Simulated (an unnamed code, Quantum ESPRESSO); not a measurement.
## CsI (Pm-3m): phonons by linear response

Wanted: phonon bands, density of states and zone-centre response of CsI (Pm-3m).

Calculated with Quantum ESPRESSO 7.5; DFT PBEsol, scalar-relativistic, plane waves, PseudoDojo norm-conserving pseudopotentials.

This is a report of a sequence of runs, with most program output left out.

## 1. The starting structure

It takes space group Pm-3m (No. 221, cubic). Conventional cell: a = 4.567 Å, b = 4.567 Å, c = 4.567 Å, α = 90.00°, β = 90.00°, γ = 90.00°. Cs has 8 I at 3.95 Å nearest. Nearest to I lie 8 Cs at 3.95 Å. Farther neighbours and most contacts between anions are not listed.

Structure file:

```cif
data_structure
_symmetry_space_group_name_H-M 'P 1'
_symmetry_Int_Tables_number 1
_cell_length_a 4.5667
_cell_length_b 4.5667
_cell_length_c 4.5667
_cell_angle_alpha 90.000
_cell_angle_beta 90.000
_cell_angle_gamma 90.000
_cell_volume 95.24
loop_
_atom_site_label
_atom_site_type_symbol
_atom_site_fract_x
_atom_site_fract_y
_atom_site_fract_z
_atom_site_occupancy
Cs1 Cs 0.00000 0.00000 0.00000 1
I2 I 0.50000 0.50000 0.50000 1
```

## 2. A first look

A cheap run with smearing and empty bands tells whether the crystal has a gap, which decides between fixed occupations and smearing later on.

probe.in reads:

```
 &control
    calculation='scf',
    prefix='x',
    outdir='./tmp',
    pseudo_dir='./pseudo',
    tprnfor=.true.,
    tstress=.true.,
    verbosity='high',
 /
 &system
    ibrav=1,
    celldm(1)=8.62981229,
    nat=2,
    ntyp=2,
    ecutwfc=70.0,
    occupations='smearing',
    smearing='gaussian',
    degauss=0.01,
 /
 &electrons
    conv_thr=1.0d-07,
    mixing_beta=0.7,
    electron_maxstep=100,
 /
ATOMIC_SPECIES
 Cs    132.9055  Cs.upf
 I     126.9045  I.upf
ATOMIC_POSITIONS crystal
 Cs     0.000000000   0.000000000   0.000000000
 I      0.500000000   0.500000000   0.500000000
K_POINTS automatic
 4 4 4 0 0 0
```

The run is started by

```bash
$ OMP_NUM_THREADS=1 mpirun -n 2 pw.x -nk 2 -in probe.in > probe.out
```

Wall time 5.3 s (2 MPI ranks of Intel Xeon Platinum 8488C (Sapphire Rapids), shared host); 10 s of CPU time.

Read from the output:

- volume per atom: 47.62 Å³
- pressure: -0.45 GPa
- gap on the k-mesh: 3.710 eV

A gap of 3.7 eV opens on this mesh, so the crystal is taken as an insulator; the start stands at -0.45 GPa.

## 3. Relaxing the cell and atoms

The relaxation runs at a cutoff a fifth above that of the response, since stress converges more slowly with the basis than frequencies do. Forces and stress are brought to rest with tight thresholds.

relax.in reads:

```
 &control
    calculation='vc-relax',
    prefix='x',
    outdir='./tmp',
    pseudo_dir='./pseudo',
    tprnfor=.true.,
    tstress=.true.,
    forc_conv_thr=2.0d-05,
    etot_conv_thr=1.0d-07,
    nstep=40,
 /
 &system
    ibrav=1,
    celldm(1)=8.62981229,
    nat=2,
    ntyp=2,
    ecutwfc=84,
    occupations='fixed',
    nbnd=10,
 /
 &electrons
    conv_thr=1.0d-11,
    mixing_beta=0.7,
    electron_maxstep=100,
 /
 &ions
 /
 &cell
    press_conv_thr=0.2,
 /
ATOMIC_SPECIES
 Cs    132.9055  Cs.upf
 I     126.9045  I.upf
ATOMIC_POSITIONS crystal
 Cs     0.000000000   0.000000000   0.000000000
 I      0.500000000   0.500000000   0.500000000
K_POINTS automatic
 4 4 4 0 0 0
```

The run is started by

```bash
$ OMP_NUM_THREADS=1 mpirun -n 2 pw.x -nk 2 -in relax.in > relax.out
```

Elapsed: 52 s, on 2 MPI ranks; 1.7 min of CPU time.

Relaxation path:

```tsv
step	energy less that of the first step (eV)	largest force (eV/Å)	pressure (GPa)	volume (Å³)
1	0.0000	0.0000	-0.45	95.24
2	-0.0006	0.0000	-0.42	95.02
3	-0.0014	0.0000	-0.39	94.69
4	-0.0025	0.0000	-0.33	94.21
5	-0.0038	0.0000	-0.25	93.48
6	-0.0050	0.0000	-0.11	92.39
7	-0.0053	0.0000	0.01	91.57
8	-0.0053	0.0000	0.00	91.61
9	-0.0052	0.0000	0.00	91.61
```

```tsv
conventional cell, symmetrised	before	after	change
a (Å)	4.567	4.508	-1.3 %
b (Å)	4.567	4.508	-1.3 %
c (Å)	4.567	4.508	-1.3 %
volume (Å³/atom)	47.62	45.80	-3.8 %
```

The relaxed structure:

```
Cs I
1.0
     4.50791    0.00000    0.00000
     0.00000    4.50791    0.00000
     0.00000    0.00000    4.50791
Cs I
1 1
Direct
  0.00000 0.00000 0.00000
  0.50000 0.50000 0.50000
```

The last row of the table of steps is pw.x's closing run on a basis chosen anew for the final cell, so its energy can jump.

This step gave:

```
volume per atom   : 45.80 Å³
pressure          : 0 GPa
gap on the k-mesh : 3.837 eV
```

The volume changes by -3.8 % from the cell with which this run began.

## 4. Ground state

Perturbation theory inherits every error of the wavefunctions, so the threshold is set near the limit of the arithmetic. With a gap, occupations are fixed, which also allows the response to an electric field.

scf.in reads:

```
 &control
    calculation='scf',
    prefix='x',
    outdir='./tmp',
    pseudo_dir='./pseudo',
    tprnfor=.true.,
    tstress=.true.,
 /
 &system
    ibrav=1,
    celldm(1)=8.51871082,
    nat=2,
    ntyp=2,
    ecutwfc=70.0,
    occupations='fixed',
    nbnd=10,
 /
 &electrons
    conv_thr=1.0d-12,
    mixing_beta=0.7,
    electron_maxstep=100,
 /
ATOMIC_SPECIES
 Cs    132.9055  Cs.upf
 I     126.9045  I.upf
ATOMIC_POSITIONS crystal
 Cs     0.000000000   0.000000000   0.000000000
 I      0.500000000   0.500000000   0.500000000
K_POINTS automatic
 4 4 4 0 0 0
```

The run is started by

```bash
$ OMP_NUM_THREADS=1 mpirun -n 2 pw.x -nk 2 -in scf.in > scf.out
```

The job ended after 6.5 s (2 MPI ranks).

Read from the output:

| Quantity | Value |
| --- | --- |
| pressure | -0.001 GPa |

The cell stands at -0.001 GPa, close enough for phonons.

## 5. Phonons on a q mesh

Linear response treats each wavevector in the unit cell, with no supercell; the 2×2×2 mesh fixes the range of the force constants to be had.

ph.in reads:

```
phonons
 &inputph
    prefix='x',
    outdir='./tmp',
    fildyn='x.dyn',
    tr2_ph=1.0d-18,
    epsil=.true.,
    ldisp=.true.,
    nq1=2,
    nq2=2,
    nq3=2,
 /
```

The run is started by

```bash
$ OMP_NUM_THREADS=1 mpirun -n 2 ph.x -nk 2 -in ph.in > ph.out
```

Run time: 4.6 min. Hardware: 2 MPI ranks; 9.1 min of CPU time.

This step gave:

```
miss of the charge sum rule                                        : 0.05954 e
largest acoustic frequency at the zone centre before the sum rule  : -1.74 cm⁻¹
highest optical zone-centre mode (no LO-TO term)                   : 57.81 cm⁻¹
lowest optical zone-centre mode                                    : 57.81 cm⁻¹
mean high-frequency dielectric constant                            : 3.590
largest Born charge in size (third of the trace)                   : 1.384 e
lowest mode on the q mesh (acoustic ones at the zone centre apart) : 35.29 cm⁻¹
```

Frequencies (cm⁻¹) at each irreducible wavevector; negative means imaginary. Frequencies by wavevector:

```tsv
q (fractions)	star	mode 1	mode 2	mode 3	mode 4	mode 5	mode 6
0 0 0	1	-1.74	-1.74	-1.74	57.81	57.81	57.81
0 0 -0.5	3	37.93	37.93	43.31	43.31	67.2	68.19
0 -0.5 -0.5	3	35.29	39.36	40.53	40.53	66.25	66.25
-0.5 -0.5 -0.5	1	51.64	51.64	51.64	58.13	58.13	58.13
```

Born charge (rows field, columns displacement), before the sum rule (e), principal values of the symmetric part by kind of site:

```tsv
atom	atoms with these values	low	middle	high	mean
Cs1	1	1.32	1.32	1.32	1.32
I2	1	-1.38	-1.38	-1.38	-1.38
```

In full for I2:

```
-1.38  0.00  0.00
 0.00 -1.38  0.00
 0.00  0.00 -1.38
```

High-frequency dielectric tensor:

```
3.59 0.00 0.00
0.00 3.59 0.00
0.00 0.00 3.59
```

The acoustic modes at Γ come out as far as 1.7 cm⁻¹ from zero, where they should vanish, a small numerical error; the Born charges miss their sum rule by 0.060 e, too much: mesh or cutoff is short for the field response.

## 6. Force constants in real space

The dynamical matrices of the mesh are Fourier-transformed to force constants in real space, after the long-range dipole part is taken out.

q2r.in reads:

```
 &input
    fildyn='x.dyn',
    zasr='simple',
    flfrc='x.fc',
 /
```

The run is started by

```bash
$ q2r.x < q2r.in > q2r.out
```

It took 0.65 s on 1 thread.

## 7. Interpolated phonon bands

From the force constants any wavevector is cheap; points of the mesh come back as solved, but for the sum rule and, in polar crystals, the LO-TO term at Γ; the rest is interpolation.

matdyn.in reads:

```
 &input
    asr='simple',
    flfrc='x.fc',
    flfrq='x.freq',
    flvec='x.modes',
    q_in_band_form=.true.,
    q_in_cryst_coord=.true.,
 /
8
  0.0000000   0.0000000   0.0000000  12  ! GAMMA
  0.0000000   0.5000000   0.0000000  12  ! X
  0.5000000   0.5000000   0.0000000  12  ! M
  0.0000000   0.0000000   0.0000000  12  ! GAMMA
  0.5000000   0.5000000   0.5000000  12  ! R
  0.0000000   0.5000000   0.0000000   1  ! X
  0.5000000   0.5000000   0.5000000  12  ! R
  0.5000000   0.5000000   0.0000000   1  ! M
```

The run is started by

```bash
$ matdyn.x -in matdyn.in > matdyn.out
```

It took 0.68 s on 1 thread.

This step gave:

| Quantity | Value |
| --- | --- |
| lowest frequency on the path | 0 cm⁻¹ |

Matdyn.x, sum rule simple. Phonon branches along the path, in cm⁻¹:

```tsv
point	branch 1	branch 2	branch 3	branch 4	branch 5	branch 6
Γ	0	0	0	58	58	87
halfway	22	22	39	54	54	83
X	38	38	43	43	67	68
halfway	37	41	43	47	64	64
M	35	39	41	41	66	66
halfway	27	29	49	50	63	69
Γ	0	0	0	58	58	87
halfway	34	34	54	58	58	60
R	52	52	52	58	58	58
halfway	42	44	45	49	62	63
X	38	38	43	43	67	68
jump to R	52	52	52	58	58	58
halfway	44	44	44	50	64	64
M	35	39	41	41	66	66
```

All branches are real along the path.

## 8. Sums over the zone

Sums over the zone need many more wavevectors than were solved, so the interpolation is sampled on a dense mesh.

matdyn.in reads:

```
 &input
    asr='simple',
    flfrc='x.fc',
    dos=.true.,
    fldos='x.dos',
    nk1=10,
    nk2=10,
    nk3=10,
    deltaE=0.3,
 /
```

The run is started by

```bash
$ matdyn.x -in matdyn.in > matdyn.out
```

It took 1.4 s on 1 thread.

This step gave:

```yaml
share_of_modes_beyond_3i_cm_minus1_on_the_dense_interpolated_mesh: 0
zero_point_energy_per_atom: 9.14 meV
heat_capacity_at_300_k: 24.82 J/(mol atoms K)
vibrational_entropy_at_300_k: 62.13 J/(mol atoms K)
```

The phonon density of states has structure finer than the step of the table below, so its rows give means over 2.5 cm⁻¹, whole bins alone (the curve runs from 0 to 87.3 cm⁻¹). Peaks (cm⁻¹: height): total 46.80: 0.255, 61.80: 0.215, 64.80: 0.221; Cs 36.60: 0.122, 42.90: 0.0950, 46.80: 0.118, 58.20: 0.0706, 61.80: 0.0851; I 46.80: 0.136, 61.80: 0.130, 64.80: 0.144.

Tetrahedra. Table of phonon density of states by wavenumber; means over each step; values in 1/cm⁻¹/cell:

```tsv
wavenumber (cm⁻¹)	total	Cs	I
2.5	1.4e-4	7.1e-5	6.7e-5
5.0	5.2e-4	2.7e-4	2.5e-4
7.5	0.00116	6.0e-4	5.6e-4
10.0	0.00302	0.00156	0.00146
12.5	0.00568	0.00295	0.00273
15.0	0.00837	0.00438	0.00399
17.5	0.0126	0.00666	0.00595
20.0	0.0179	0.00956	0.00834
22.5	0.0244	0.0132	0.0112
25.0	0.0319	0.0176	0.0143
27.5	0.0430	0.0243	0.0187
30.0	0.0565	0.0331	0.0234
32.5	0.0748	0.0460	0.0288
35.0	0.123	0.0869	0.0364
37.5	0.146	0.109	0.0370
40.0	0.140	0.0851	0.0550
42.5	0.156	0.0885	0.0671
45.0	0.180	0.0816	0.0979
47.5	0.206	0.0942	0.112
50.0	0.144	0.0653	0.0791
52.5	0.134	0.0608	0.0733
55.0	0.0911	0.0389	0.0522
57.5	0.101	0.0417	0.0593
60.0	0.163	0.0622	0.100
62.5	0.195	0.0782	0.117
65.0	0.176	0.0658	0.111
67.5	0.0474	0.0229	0.0245
70.0	0.0324	0.0165	0.0159
72.5	0.0245	0.0121	0.0124
75.0	0.0198	0.00965	0.0102
77.5	0.0159	0.00776	0.00815
80.0	0.0130	0.00636	0.00667
82.5	0.00932	0.00455	0.00477
85.0	0.00462	0.00226	0.00236
```

Harmonic thermodynamic functions per atom, summed over the density of states scaled to three modes an atom; melting is ignored. Thermodynamic functions:

```tsv
T (K)	F_vib (meV/atom)	S (J/mol-atom/K)	C_V (J/mol-atom/K)
0	9.14	0	0
50	5.05	19.47	21.02
100	-9.5	35.21	23.86
200	-55.7	52.09	24.67
300	-115.2	62.13	24.82
400	-183.5	69.28	24.87
500	-258.3	74.83	24.9
600	-338.3	79.37	24.91
700	-422.6	83.22	24.92
800	-510.6	86.54	24.93
900	-601.9	89.48	24.93
1000	-696	92.11	24.93
```

At 300 K the heat capacity has reached 100 % of the Dulong-Petit value.

## 9. Modes with the sum rule

A rigid shift of the crystal must cost nothing, but grids and finite bases break this; the acoustic sum rule is imposed before the matrix is diagonalised again. With Born charges the intensities follow, and the static dielectric tensor.

dynmat.in reads:

```
 &input
    fildyn='x.dyn1',
    asr='simple',
    fileig='dynmat.eig',
    lperm=.true.,
 /
```

The run is started by

```bash
$ dynmat.x -in dynmat.in > dynmat.out
```

It took 0.62 s on 1 thread.

Numbers from this step:

| Property | Result |
| --- | --- |
| highest optical zone-centre mode (no LO-TO term) | 57.83 cm⁻¹ |
| lowest optical zone-centre mode | 57.83 cm⁻¹ |
| mean static dielectric constant | 8.124 |

Unit eigenvectors of the mass-weighted matrix after the sum rule; no LO-TO term. The modes at Γ (shares of kinetic energy by element, %):

```tsv
mode	frequency (cm⁻¹)	symmetry	Cs %	I %
1	0.0	acoustic	51	49
2	0.0	acoustic	51	49
3	0.0	acoustic	51	49
4	57.8	T1u	49	51
5	57.8	T1u	49	51
6	57.8	T1u	49	51
```

Displacements in mode 5 (57.8 cm⁻¹), the largest set to 1:
```
Cs1  0.00  0.00 -0.95
I2   0.00  0.00  1.00
```

Degenerate modes summed, no LO-TO term. Lines of the infrared spectrum (strongest = 100):

```tsv
position (cm⁻¹)	lines merged	label	IR intensity, relative
58	3	T1u	100
```

Static dielectric tensor (ions relaxed, fixed cell):

```
8.12 0.00 0.00
0.00 8.12 0.00
0.00 0.00 8.12
```

The rule moves no optical mode by more than 0.1 cm⁻¹.

## 10. Sum rules set otherwise: a sum rule for molecules or wires on a crystal

This rule also removes rotations, which suits molecules and not a crystal; it is tried to see the harm.

dynmat.in reads:

```
 &input
    fildyn='x.dyn1',
    asr='zero-dim',
    fileig='dynmat.eig',
    lperm=.true.,
 /
```

The run is started by

```bash
$ dynmat.x -in dynmat.in > dynmat.out
```

Elapsed: 0.63 s, on 1 thread.

The run ended normally, but on settings that are not sound.

The fault: a sum rule for molecules or wires on a crystal; 2 optical modes are projected out to zero frequency, as if they were rotations, and the static dielectric tensor is spoilt.

For a crystal the rule has to be 'simple' or 'crystal'.

Zone-centre frequencies as printed; negative means imaginary. Modes:

```tsv
mode	frequency (cm⁻¹)
1	0
2	0
3	0
4	0
5	0
6	57.81
```

## 11. Modes along a direction of q (1 0 0)

A longitudinal polar mode sets up a macroscopic field that stiffens it; the term hangs on the direction from which q goes to zero.

dynmat.in reads:

```
 &input
    fildyn='x.dyn1',
    asr='simple',
    fileig='dynmat.eig',
    q(1)=1.0,
    q(2)=0.0,
    q(3)=0.0,
 /
```

The run is started by

```bash
$ dynmat.x -in dynmat.in > dynmat.out
```

It took 0.62 s on 1 thread.

Numbers from this step:

| Property | Result |
| --- | --- |
| highest mode moved by the LO-TO term | 87.01 cm⁻¹ |

Zone-centre frequencies as printed; negative means imaginary. Modes:

```tsv
mode	frequency (cm⁻¹)
1	0
2	0
3	0
4	57.83
5	57.83
6	87.01
```

The field moves one mode, from 58 to 87 cm⁻¹; the others stay.

(Continued in part 2 of 2.)

[Host names and launcher messages were left out of these logs when they were recorded.]

[Logs are printed without paths, hosts, clocks, repeated set-up lines and the standing remarks that a program may print on its own settings, such as how far it seeks lower states.]

[Hosts, paths, dates, database ids (printed as entryN), source tags and the programs' standing remarks are cut or masked in the printed files.]
